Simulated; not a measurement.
**GaN (F-43m): spin-orbit coupling beyond the local functionals**

Wanted: gaps of GaN (F-43m) with and without spin-orbit coupling, with cost.

Program: an electronic-structure code. Level of theory: density functionals with and without spin-orbit coupling, plane waves, PAW. Results are calculated unless marked as measured.

**The experiments to reproduce.**

- Gap 3.23 eV: absorption onset (direct gap at Gamma) of unexcited film, from imaginary part of dielectric function; spectroscopic ellipsometry (steady-state reference of time-resolved measurement); 300 K; film on 3C-SiC/Si(001) (“Femtosecond pump-probe absorption edge spectroscopy of cubic GaN”, 2022, arxiv:2206.02223).

Report form: the programs' logs are mostly left out.

## Step 1: Set-up

It takes space group F-43m (No. 216, cubic). The conventional cell has a = 4.507 Å, b = 4.507 Å, c = 4.507 Å, α = 90.00°, β = 90.00°, γ = 90.00°. Ga has 4 N at 1.95 Å nearest. N has 4 Ga at 1.95 Å nearest. Farther neighbours and most contacts between anions are not listed.

The cell and positions are those that the Materials Project relaxed with its own functionals (PBE, PBE+U or r2SCAN), kept fixed. This is not the form that GaN usually takes at ambient conditions.

## Step 2: HSE06, 4×4×4 mesh

This step: DFT, HSE06, plane waves, PAW; PAW set soft_1.

File input.yaml:

```yaml
crystal:
  lattice:
    - [0.0, 2.2535006075, 2.2535006075]
    - [2.2535006075, 0.0, 2.2535006075]
    - [2.2535006075, 2.2535006075, 0.0]
  atoms:
    - { symbol: Ga, position: [0.0, 0.0, 0.0] }
    - { symbol: "N", position: [0.75, 0.75, 0.75] }
kpoints:
  mp_grid: { grid: [4, 4, 4] }
  band_path:
    path:
      - [0.0, 0.0, 0.0]
      - [-0.5, -0.5, 0.0]
      - [-0.375, -0.375, 0.25]
      - [-0.375, 0.0, 0.375]
      - [0.0, 0.0, 0.5]
      - [-0.5, -0.25, 0.25]
    npoints: 1
hamiltonian:
  xc: hse06
  pseudopotentials: { kind: paw, paw: { folder: soft_1 } }
scf:
  occupations: { method: fixed }
  n_extra_bands: 4
output:
  eigenvalues: true
  write_density: true
  write_potential: true
  elf: true
  volumetric_format: npy
```

Run with:

```
$ dft run input.yaml --threads 3 --pin off --max-ram 92160MiB --backend cuda --events-out ev --progress --plain --runs-dir out --devices 1 --max-vram 13GiB
```

Wall time 9.2 s (1 × NVIDIA H100 80GB HBM3 (shared by 6 runs) with 3 threads of AMD EPYC 7R13 (Zen 3), shared host); peak memory 1 GiB; 7.6 s of CPU time.

This step gave:

* gap: 2.991 eV
* valence top at: Γ
* conduction bottom at: Γ
* least direct gap: 2.991 eV
* exact-exchange fraction: 0.25

The gap is direct, at Γ.

## Step 3: HSE06+SOC, 4×4×4 mesh

The many-body steps leave out spin-orbit coupling, so its effect is taken from a two-component run, with twice the bands.

This step: DFT, HSE06 with spin-orbit coupling, plane waves, PAW; PAW set soft_1.

input.yaml, as its differences from that of step 2:

```diff
@@ -21,6 +21,9 @@
   xc: hse06
-  pseudopotentials: { kind: paw, paw: { folder: soft_1 } }
+  pseudopotentials: { kind: paw_fr, paw: { folder: soft_1 } }
 scf:
   occupations: { method: fixed }
-  n_extra_bands: 4
+  n_extra_bands: 8
+magnetization:
+  noncollinear: true
+  spin_orbit: true
 output:
```

Elapsed: 22 s, on 1 × NVIDIA H100 80GB HBM3 (shared by 6 runs) with 3 threads; peak memory 1.2 GiB.

Numbers from this step:

| Quantity | Value |
| --- | --- |
| gap | 2.984 eV |
| valence top at | Γ |
| conduction bottom at | Γ |
| least direct gap | 2.984 eV |
| exact-exchange fraction | 0.25 |

The gap stands −0.01 eV against HSE06.

## Step 4: Together

Times are wall times on 1 × NVIDIA H100 80GB HBM3 (shared by 6 runs) with 3 threads of AMD EPYC 7R13 (Zen 3), shared host, good to a factor of about two.

| level | gap (eV) | with coupling (eV) | change (eV) | time | with coupling |
| --- | --- | --- | --- | --- | --- |
| HSE06 | 2.99 | 2.98 | −0.01 | 9.2 s | 22 s |

## Step 5: Summary of results

```
HSE06     : 2.99 eV
HSE06+SOC : 2.98 eV
```

Spin-orbit coupling changes the gap by −0.01 eV and the least direct gap by −0.01 eV. Against experiment, by HSE06+SOC: the direct gap of 2.98 eV lies −0.25 eV from the measured 3.23 eV (exciton, 300 K, on 3C-SiC/Si(001), 2022). An exciton line or allowed optical edge lies below the quasiparticle gap by the binding energy; a forbidden edge can push the onset above it. The lattice is static and excitons are left out.

[Paths, hosts, dates, memory and timing lines, banners, echoed tables and standing remarks are left out of the program output.]

[Logs are printed without paths, hosts, clocks, repeated set-up lines and the standing remarks that a program may print on its own settings, such as how far it seeks lower states.]

[Runs of the session that timed out or met a known fault of the program may be left out.]

[Cells called generated may have been cut or substituted from an entry of the Crystallography Open Database or the Materials Project.]

[Hosts, paths, dates, database ids (printed as entryN), source tags and the programs' standing remarks are cut or masked in the printed files.]

[A measured exciton line marks the direct gap, and lies below it by the binding energy; an indirect gap isn't to be set against it.]
